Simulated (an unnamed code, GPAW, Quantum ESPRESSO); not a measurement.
# Bands by layer and vacuum level of monolayer Al5BiN4, part 5 of 5

Aim: the bands that angle-resolved photoemission would see on monolayer Al5BiN4, and the vacuum level. Spin–orbit coupling is left out of the bands unless a step names it.

unnamed code, Quantum ESPRESSO 7.5 and GPAW 26.7.0; DFT, PBEsol, plane-wave PAW, default files, scalar-relativistic (the session's first sound run).

So far, work function, upper face (eV): step 3 (relaxation) 4.07; step 4 (layer-resolved bands, DOS and potential) 4.00.

**6. GPAW, plane waves**

This step: DFT, PBEsol, PAW datasets of GPAW, plane waves, scalar-relativistic (GPAW 26.7.0).

GPAW, with its own PAW datasets and plane waves, is a further check on the main run's cell.

run.py

```python
import json
import numpy as np
from ase import Atoms
from ase.parallel import paropen
from gpaw import GPAW, PW, FermiDirac, Mixer, MixerDif, setup_paths

setup_paths.insert(0, '.')
atoms = Atoms(['Al', 'N', 'Al', 'N', 'Al', 'N', 'Al', 'N', 'Al', 'Bi'],
              cell=[[3.095302, -0.0, -0.0], [-1.547651, 2.68061, -0.0], [-0.0, -0.0, 28.019014]],
              scaled_positions=[[0.666667, 0.333333, 0.729981], [0.666667, 0.333333, 0.661906], [0.333333, 0.666667, 0.640286], [0.333333, 0.666667, 0.572803], [-0.0, 0.0, 0.550745], [0.0, -0.0, 0.483306], [0.666667, 0.333333, 0.461282], [0.666667, 0.333333, 0.393849], [0.333333, 0.666667, 0.371422], [0.333333, 0.666667, 0.272103]],
              pbc=(True, True, False))
params = dict(mode=PW(500),
              xc='PBEsol',
              kpts={'size': (18, 18, 1), 'gamma': True},
              occupations=FermiDirac(0.05),
              nbands=-10,
              maxiter=200,
              txt='gs.txt',
              mixer=Mixer(0.05, 8, 80),
              poissonsolver={'dipolelayer': 'xy'})
atoms.calc = calc = GPAW(**params)
atoms.get_potential_energy()
ef = calc.get_fermi_level()
nk, ns = len(calc.get_ibz_k_points()), calc.get_number_of_spins()
out = dict(free=atoms.get_potential_energy(force_consistent=True), ef=ef, nel=calc.get_number_of_electrons(), cell=atoms.cell[:], frac=atoms.get_scaled_positions(wrap=False),
           eig=[[calc.get_eigenvalues(k, s) for k in range(nk)] for s in range(ns)], forces=atoms.get_forces(apply_constraint=False))
out['v'] = calc.get_electrostatic_potential().mean(axis=(0, 1))
out['site_potential'] = calc.get_atomic_electrostatic_potentials()
dos = calc.dos(shift_fermi_level=False)
e = ef + np.arange(-30, 12, 0.05)
out['e'], out['dos'] = e - ef, dos.raw_dos(e, width=0.15)
kpts = [[0.333333, 0.333333, 0.0], [0.316667, 0.316667, 0.0], [0.3, 0.3, 0.0], [0.283333, 0.283333, 0.0], ..., [0.35, 0.3, 0.0]]  # list cut here
bands = calc.fixed_density(kpts=kpts, symmetry='off', txt='bands.txt', convergence={'bands': -2})
out['band_e'] = [[bands.get_eigenvalues(k, s) for k in range(len(kpts))] for s in range(ns)]
bands.write('bands.gpw', mode='all')
with paropen('out.json', 'w') as f:
    json.dump(out, f, default=lambda a: a.tolist())
```

Run with:

```sh
$ gpaw-setup -f PBEsol Al > setup.log
$ gpaw-setup -f PBEsol N > setup.log
$ gpaw-setup -f PBEsol Bi > setup.log
$ OMP_NUM_THREADS=1 mpirun -n 4 gpaw python run.py > run.log
```

Numbers of over 12 decimals in the logs are rounded to 6 here.

The program printed:

```text
__  _  _
 | _ |_)|_||  |
 |__||  | ||/\| - 26.7.0

units:  Angstrom and eV
cores:  4
OpenMP: True

Versions:

Paths:

Git-hashes:

OMP_NUM_THREADS: 1

Environment variables:
  GPAW_CPUPY:          False
  GPAW_DEBUG:          False
  GPAW_MPI_BACKEND:    cgpaw
  GPAW_MPI_OPTIONS:    None
  GPAW_NO_C_EXTENSION: False
  GPAW_NO_GPU_MPI:     False
  GPAW_TRACE:          False
  GPAW_USE_GPUS:       False

Input parameters:
  mode=PW(ecut=500.0),
  kpts=MonkhorstPack(size=(18, 18, 1), gamma=True),
  maxiter=200,
  mixer=Pulay(name='pulay', nmaxold=8, beta=0.05, weight=80, sigma=0.015, g_ss=None),
  nbands=-10,
  occupations=Occupations(name='fermi-dirac', width=0.05, fixmagmom=False),
  poissonsolver=PoissonSolver(dipolelayer='xy'),
  xc=XC(name='PBEsol')

Diagonalizing LCAO Hamiltonian
Converting LCAO to pw mode

            Al

         Al N

         N

       Al

       N    Al

         Al N

         Bi

Atoms  # Å, Bohr magnetons
|   | symbol |         x |        y |         z |    initial magnetic moments |
|---|--------|-----------|----------|-----------|-----------------------------|
| 0 |     Al |  1.547653 | 0.893536 | 20.453348 | ( 0.0000,  0.0000,  0.0000) |
| 1 |      N |  1.547653 | 0.893536 | 18.545953 | ( 0.0000,  0.0000,  0.0000) |
| 2 |     Al | -0.000002 | 1.787074 | 17.940182 | ( 0.0000,  0.0000,  0.0000) |
| 3 |      N | -0.000002 | 1.787074 | 16.049375 | ( 0.0000,  0.0000,  0.0000) |
| 4 |     Al |  0.000000 | 0.000000 | 15.431332 | ( 0.0000,  0.0000,  0.0000) |
| 5 |      N |  0.000000 | 0.000000 | 13.541758 | ( 0.0000,  0.0000,  0.0000) |
| 6 |     Al |  1.547653 | 0.893536 | 12.924667 | ( 0.0000,  0.0000,  0.0000) |
| 7 |      N |  1.547653 | 0.893536 | 11.035261 | ( 0.0000,  0.0000,  0.0000) |
| 8 |     Al | -0.000002 | 1.787074 | 10.406878 | ( 0.0000,  0.0000,  0.0000) |
| 9 |     Bi | -0.000002 | 1.787074 |  7.624058 | ( 0.0000,  0.0000,  0.0000) |

Unit cell  # Å
| periodic |         x |         y |         z |   lengths |     angles |
|----------|-----------|-----------|-----------|-----------|------------|
|      yes |  3.095302 | -0.000000 | -0.000000 |  3.095302 |  90.000000 |
|      yes | -1.547651 |  2.680610 | -0.000000 |  3.095302 |  90.000000 |
|       no | -0.000000 | -0.000000 | 28.019014 | 28.019014 | 120.000002 |

Number of symmetries: 1
Symmetry operations  # r_c * U_cc + t_c -> r_c
|   | kind |            matrix            |
|---|------|------------------------------|
| 0 |  E   |  1, 0, 0,  0, 1, 0,  0, 0, 1 |

BZ-sampling:
  Number of BZ points: 324
  Number of IBZ points: 164

  Monkhorst-Pack size: [18, 18, 1]
  Monkhorst-Pack shift: [0.027778, 0.027778, 0.0]

K-points  # in reciprocal-cell coordinates
|     |                                coordinates |     weight |
|-----|--------------------------------------------|------------|
|   0 | ( -0.00000000,  -0.00000000,   0.00000000) | 0.00308642 |
|   1 | ( -0.00000000,   0.05555556,   0.00000000) | 0.00617284 |
|   2 | ( -0.00000000,   0.11111111,   0.00000000) | 0.00617284 |
|   3 | ( -0.00000000,   0.16666667,   0.00000000) | 0.00617284 |
|   4 | ( -0.00000000,   0.22222222,   0.00000000) | 0.00617284 |
|   5 | ( -0.00000000,   0.27777778,   0.00000000) | 0.00617284 |
|   6 | ( -0.00000000,   0.33333333,   0.00000000) | 0.00617284 |
|   7 | ( -0.00000000,   0.38888889,   0.00000000) | 0.00617284 |
|   8 | ( -0.00000000,   0.44444444,   0.00000000) | 0.00617284 |
|   9 | ( -0.00000000,   0.50000000,   0.00000000) | 0.00308642 |
| ... |                                            |            |
| 163 | (  0.50000000,   0.50000000,   0.00000000) | 0.00308642 |

Plane wave coefficients: 5949
Cutoff: 500.0 eV

Spin-components: 1 (collinear spins)
Bands:           35
Projectors:      51
Spin-degeneracy: 2
Datatype:        complex128

  Storage: CPU
  Wave functions: 546_172_480 bytes (136_543_120 per core)
  Projectors: 546_172_480 bytes (136_543_120 per core)

Parallelization:
  kpt:    4
  domain: 1
  band:   1

Density:
  Valence electrons: 50.0
  Components: 1
  Grid points: [ 16  16 147]
  Charge: 0.0  # |e|

Potential:
  Grid points: [ 16  16 147]

species:
  Al:
    name:    Aluminium
    Z:       13.0
    valence: 3
    core:    10
    charge:  0.0  # [|e|]
    compensation charges:
      type: gauss
      rc: 0.34  # [Å]
      lmax: 2
    cutoffs:
      filter: 1.91  # [Å]
      core: 2.36  # [Å]
    projectors
    | kind |    occ | energy [eV] | rcut [Å] |
    |------|--------|-------------|----------|
    |   3s |  2.000 |      -7.715 |    1.085 |
    |   3p |  1.000 |      -2.689 |    1.085 |
    |    s |        |      19.497 |    1.085 |
    |    p |        |      24.522 |    1.085 |
    |    d |        |       0.000 |    1.085 |

    Using partial waves for Al as LCAO basis

  N:
    name:    Nitrogen
    Z:       7.0
    valence: 5
    core:    2
    charge:  0.0  # [|e|]
    compensation charges:
      type: gauss
      rc: 0.18  # [Å]
      lmax: 2
    cutoffs:
      filter: 1.11  # [Å]
      core: 0.96  # [Å]
    projectors
    | kind |    occ | energy [eV] | rcut [Å] |
    |------|--------|-------------|----------|
    |   2s |  2.000 |     -18.455 |    0.603 |
    |   2p |  3.000 |      -7.035 |    0.529 |
    |    s |        |       8.756 |    0.603 |
    |    p |        |      20.177 |    0.529 |
    |    d |        |       0.000 |    0.577 |

    Using partial waves for N as LCAO basis

  Bi:
    name:    Bismuth
    Z:       83.0
    valence: 15
    core:    68
    charge:  0.0  # [|e|]
    compensation charges:
      type: gauss
      rc: 0.38  # [Å]
      lmax: 2
    cutoffs:
      filter: 2.23  # [Å]
      core: 2.33  # [Å]
    projectors
    | kind |    occ | energy [eV] | rcut [Å] |
    |------|--------|-------------|----------|
    |   6s |  2.000 |     -14.443 |    1.286 |
    |   6p |  3.000 |      -4.606 |    1.275 |
    |   5d | 10.000 |     -27.097 |    1.349 |
    |    s |        |      12.769 |    1.286 |
    |    p |        |      22.605 |    1.275 |
    |    d |        |       0.114 |    1.349 |

    Using partial waves for Bi as LCAO basis

Reference energy: -623548.415221  # eV

eigensolver:
  PPCG
  Converge bands: occupied
  niter=2

density mixing:
  Pulay-Mixer
  Linear mixing parameters: 0.05
  Old densities: 8
  Fourier metric: weight=80, sigma=0.015

occupation numbers:
  Fermi-Dirac:
    width: 0.0500  # eV

<gpaw.new.pw.poisson.DipoleLayerPWPoissonSolver object at 0x5e1b74badbb0>
xc functional:
  name: PBEsol with 2 nearest neighbor stencil

convergence criteria:
- Maximum [total energy] change in last 3 cyles: 0.0005 eV / valence electron
- Maximum integral of absolute [dens]ity change: 0.0001 electrons / valence electron
- Maximum integral of absolute [eigenst]ate change: 4e-08 eV^2 / valence electron
maximum number of iterations: 200

SCF iterations
|iter     |      energy | eigst |  dens |
|---------|-------------|-------|-------|
|iter:   1|  -82.716603 | -0.14 |       |
|iter:   2| -176.521657 | +0.92 | -0.61 |
|iter:   3|  -57.046234 | +0.70 | -0.34 |
|iter:   4|  -70.871194 | +0.62 | -0.78 |
|iter:   5|  -72.167582 | -0.40 | -0.80 |
|iter:   6|  -68.136962 | -0.73 | -0.81 |
|iter:   7|  -67.865944 | -2.13 | -1.16 |
|iter:   8|  -67.711709 | -2.16 | -1.23 |
|iter:   9|  -67.728048 | -3.09 | -1.32 |
|iter:  10|  -67.876485 | -1.88 | -1.36 |
|iter:  11|  -67.726061 | -2.78 | -1.65 |
|iter:  12|  -67.610181 | -2.87 | -1.68 |
|iter:  13|  -67.576137 | -2.92 | -1.62 |
|iter:  14|  -67.564006 | -3.67 | -1.87 |
|iter:  15|  -67.561073c| -3.60 | -2.09 |
|iter:  16|  -67.560198c| -4.48 | -2.42 |
|iter:  17|  -67.559846c| -4.96 | -2.59 |
|iter:  18|  -67.559686c| -4.79 | -2.71 |
|iter:  19|  -67.559684c| -6.16 | -3.07 |
|iter:  20|  -67.559680c| -5.78 | -3.11 |
|iter:  21|  -67.559700c| -6.11 | -3.37 |
|iter:  22|  -67.559692c| -6.41 | -3.60 |
|iter:  23|  -67.559696c| -7.57c| -3.85 |
|iter:  24|  -67.559704c| -7.10 | -3.90 |
|iter:  25|  -67.559702c| -7.49c| -4.11c|

Converged in 25 steps
Energy contributions relative to reference atoms: (reference = -623548.415221)

Energy contributions:
  Kinetic:          83.933003
  Coulomb:         -68.991662
  Zero:             -1.744223
  External:          0.000000
  Xc:              -80.753180
  Entropy:          -0.007281
  Spinorbit:         0.000000
  ----------------------------
  Free energy:     -67.563342
  Extrapolated:    -67.559702

dipole moment: (-9.773897, -9.329970, 0.019155)  # |e|*Ang

Fermi level: 2.586
Eigenvalues  # (at kpt = [-0.000, -0.000, 0.000])
| band index |      eig [eV] | occ [0-2] |
|------------|---------------|-----------|
|          0 |       -20.369 |     2.000 |
|        ... |               |           |
|         16 |        -0.225 |     2.000 |
|         17 |        -0.100 |     2.000 |
|         18 |        -0.100 |     2.000 |
|         19 |        -0.009 |     2.000 |
|         20 |         0.065 |     2.000 |
|         21 |         0.065 |     2.000 |
|         22 |         0.229 |     2.000 |
|         23 |         0.229 |     2.000 |
|         24 |         3.902 |     0.000 |
|         25 |         4.362 |     0.000 |
|         26 |         5.655 |     0.000 |
|         27 |         6.350 |     0.000 |
|         28 |         6.827 |     0.000 |
|         29 |         6.991 |     0.000 |
|         30 |         7.491 |     0.000 |
|         31 |         7.922 |     0.000 |
|        ... |               |           |
|         34 |        10.574 |     0.000 |

No gap
No difference between direct/indirect transitions
vacuum-level: 6.808  # V
Workfunctions: 4.012, 4.432 eV (top, bottom)

Forces  # eV/Ang
|        x |        y |        z |
|----------|----------|----------|
| -0.00001 |  0.00001 |  0.16186 |  # Al   0
|  0.00102 | -0.00071 |  0.05496 |  # N    1
| -0.00015 |  0.00017 | -0.00066 |  # Al   2
| -0.00108 |  0.00054 |  0.02339 |  # N    3
| -0.00007 |  0.00012 | -0.04142 |  # Al   4
|  0.00004 | -0.00010 |  0.05380 |  # N    5
| -0.00007 |  0.00012 | -0.05842 |  # Al   6
|  0.00124 | -0.00080 |  0.09893 |  # N    7
| -0.00001 |  0.00012 | -0.19056 |  # Al   8
| -0.00000 |  0.00001 | -0.11650 |  # Bi   9

  Init:     4.446  # ╸
  Forces:   1.622  #

Max RSS: 571.922  # MiB
```

Numbers from this step:

```
free energy               : -67.5633 eV
Fermi energy              : 2.586 eV
work function, upper face : 4.011 eV
work function, lower face : 4.432 eV
DOS at the Fermi level    : 0.875 states/eV/cell
```

A(k,E), total over k along the path and E. Zero: Fermi level.

Ten even steps from '0' (0.10 eV⁻¹) to '9' (7.41 eV⁻¹), each cell a mean:
```
111111210011111011221001102111
000021222000000022211111211200
000211011211001221111001111100
002100000112222101000111110010
111000000001110000001001000001
110010000000000000000100000001
310000000000000000000000001123
221100000000000000000011223322
011111000000000000000112222210
002111000000000000011111111100
010121110111111111121110000010
110122223568997544332100000001
211222357788889765544322211002
333223554553234545545544433233
433345423310001332234544444344
223443223111111122111234455432
124432222110001122211222235321
433211221000000012211122222434
432223321111111112222100000134
443345310000000001243200011244
444432221110000112233333333334
011000011111111111001222222210
```
Columns: k along the path (Å⁻¹) from 0 to 3.20; rows upwards: E (eV) from -7.7 to 3.39.

Peaks of A(k,E) at the labelled points: for each region the eleven nearest the zero at most, each over 6 % of that point's highest, and the highest may be left out; weight and spread sum the levels within three half widths or 0.3 eV, so near peaks share levels. Peaks of the spectral function, the first 40 of 92 rows:

```csv
point,weight on,E (eV),A (1/eV),weight near the peak,rms spread of levels (eV)
K,total,-6.82,5.363,4,0.146
K,total,-6.14,3.092,4,0.358
K,total,-5.56,4.209,4,0.252
K,total,-4.36,2.437,2,0.207
K,total,-3.72,4.215,3,0.126
K,total,-2.96,3.119,2,0.08
K,total,0,4.469,3,0.064
K,total,0.98,1.828,1,0
K,total,3.3,1.933,2,0.297
K,top,-6.82,1.395,1.328,0.176
K,top,-6.52,1.436,1.508,0.242
K,top,-5.58,1.097,0.903,0.228
K,top,-4.38,1.056,0.769,0.182
K,top,-3.96,0.684,1.018,0.288
K,top,0.02,3.185,1.965,0.015
K,top,0.98,1.708,0.989,0
K,middle,-6.82,3.469,2.308,0.102
K,middle,-5.56,2.378,2.238,0.232
K,middle,-3.72,2.921,2.087,0.113
K,bottom,-6.78,0.513,0.364,0.149
K,bottom,-6.14,0.834,0.737,0.298
K,bottom,-5.54,0.753,0.452,0.1
K,bottom,-3.96,0.764,0.632,0.25
K,bottom,-2.94,2.606,1.86,0.08
K,bottom,-0.12,1.498,0.934,0.019
K,bottom,3.28,1.377,0.879,0.133
Γ,total,-7.4,1.669,1,0
Γ,total,-6.12,1.717,1,0
Γ,total,-4.66,1.809,1,0
Γ,total,-3.38,2.56,3,0.287
Γ,total,-2.62,9.943,9,0.162
Γ,total,1.32,1.923,2,0.23
Γ,total,1.76,1.938,2,0.23
Γ,total,3.08,1.79,1,0
Γ,top,-7.4,0.472,0.282,0
Γ,top,-6.12,0.467,0.27,0
Γ,top,-4.66,0.651,0.368,0
Γ,top,-3.4,0.938,1.561,0.265
Γ,top,-2.76,2.886,2.243,0.129
Γ,top,1.32,1.153,0.878,0.192
```

The planar mean, electrostatic potential oscillates, so the rows of the table below give means over windows of 2.53 Å about each position, cut where the curve ends. Its maxima inside the range that stand out by 2 % of the span (Å: eV): 9.1: 1.56, 11.8: 0.175, 14.3: 0.130, 16.8: 0.0834, 19.3: 0.129. Its minima: 7.6: -28.8, 11.0: -16.5, 13.4: -16.6, 16.0: -16.5, 18.5: -17.0, 20.5: -13.2.

From the Fermi level. Planar mean, electrostatic potential against z; means over each step:

```csv
z (Å),"planar mean, electrostatic potential (eV)"
1.26,4.42
3.79,4.42
6.33,-3.61
8.86,-7.35
11.39,-8.14
13.92,-8.21
16.45,-8.23
18.98,-8.31
21.51,-1.96
24.04,4.00
26.57,4.02
```

The DOS has structure finer than the step of the table below, so its rows give means over 1 eV, whole bins alone (the curve runs from -24 to 4.8 eV). Peaks (eV: height): -22.6: 21.0, -15.0: 6.36, -6.8: 7.75, -3.2: 8.21, 3.8: 5.05.

The DOS by E, zero at the Fermi level; means over each step:

E (eV), DOS (states/eV/cell) and a bar:
```
      -23        8.0 ##############################
      -22        2.0 ########
      -21        0.0 
      -20        0.0 
      -19        0.0 
      -18        0.0 
      -17        0.6 ##
      -16        2.2 ########
      -15        5.1 ###################
      -14        0.1 
      -13        0.3 #
      -12        0.4 #
      -11        0.3 #
      -10        0.5 ##
       -9        0.4 ##
       -8        0.9 ###
       -7        5.0 ###################
       -6        3.0 ###########
       -5        4.0 ###############
       -4        6.3 ########################
       -3        6.5 ########################
       -2        2.2 ########
       -1        1.6 ######
        0        1.1 ####
        1        0.9 ###
        2        2.2 ########
        3        3.0 ###########
        4        4.5 #################
```

Levels are drawn here with a half width of 0.2 eV, so heights of A(k,E) don't compare between steps with other widths.

**7. One cell, several programs**

Each program ran the same cell and functional with its own potentials and basis. Levels are from each run's zero of energy.

```csv
quantity,unnamed code,GPAW
"work function, upper face (eV)",4.00,4.01
level at K (eV),-0.11,-0.11
level at K (eV),0.02,0.02
level at K (eV),0.03,0.03
level at K (eV),0.99,0.99
level at Γ (eV),-2.52,-2.52
level at Γ (eV),-2.36,-2.36
level at Γ (eV),1.34,1.31
level at Γ (eV),1.80,1.78
level at M (eV),-1.48,-1.48
level at M (eV),-0.78,-0.79
level at M (eV),-0.56,-0.56
level at M (eV),1.43,1.39
```

**8. Summary of results**

```yaml
work_function: 4.00 eV (other face 4.42 eV)
```

The Fermi level of monolayer Al5BiN4 lies 4.00 eV (other face 4.42 eV) below the vacuum. At 21.2 eV the valence spectrum has its highest listed peaks within 10.8 eV at 3.2 eV (N 2p), 3.9 eV (N 2p) and 6.8 eV (N 2p). At 1486.7 eV the valence spectrum has its highest listed peaks within 24.4 eV at 5.0 eV (mixed, Al 3s leading), 6.1 eV (mixed, Al 3s leading), 6.8 eV (Al 3s), 14.9 eV (N 2s) and 22.4 eV (Bi 5d). The shell named is the one with most of the intensity, cross sections included, not always the one with most states there. The plane-wave programs agree on the work function, upper face to 0.01 eV. Over the 12 levels in this table, those of GPAW differ from the unnamed code's by 0.009 eV on average and 0.032 eV at most, matching each to the nearest level within 0.3 eV. The structure comes from a computed Materials Project entry, not from a measurement. Semilocal functionals put filled localised shells such as Bi 5d too near the top of the filled states. Small or evenly spaced maxima in the DOS and spectra can be ripples of the k-mesh. Spin–orbit coupling is left out, which matters for the heavy atoms here.

[Logs are printed without paths, hosts, clocks, repeated set-up lines and the standing remarks that a program may print on its own settings, such as how far it seeks lower states.]

[Hosts, paths, dates, database ids (printed as entryN), source tags and the programs' standing remarks are cut or masked in the printed files.]

[Maps of the electrostatic potential energy from the unnamed code leave out the sawtooth potential of an applied field or a dipole correction, so their vacuum need not be flat; work functions include it.]
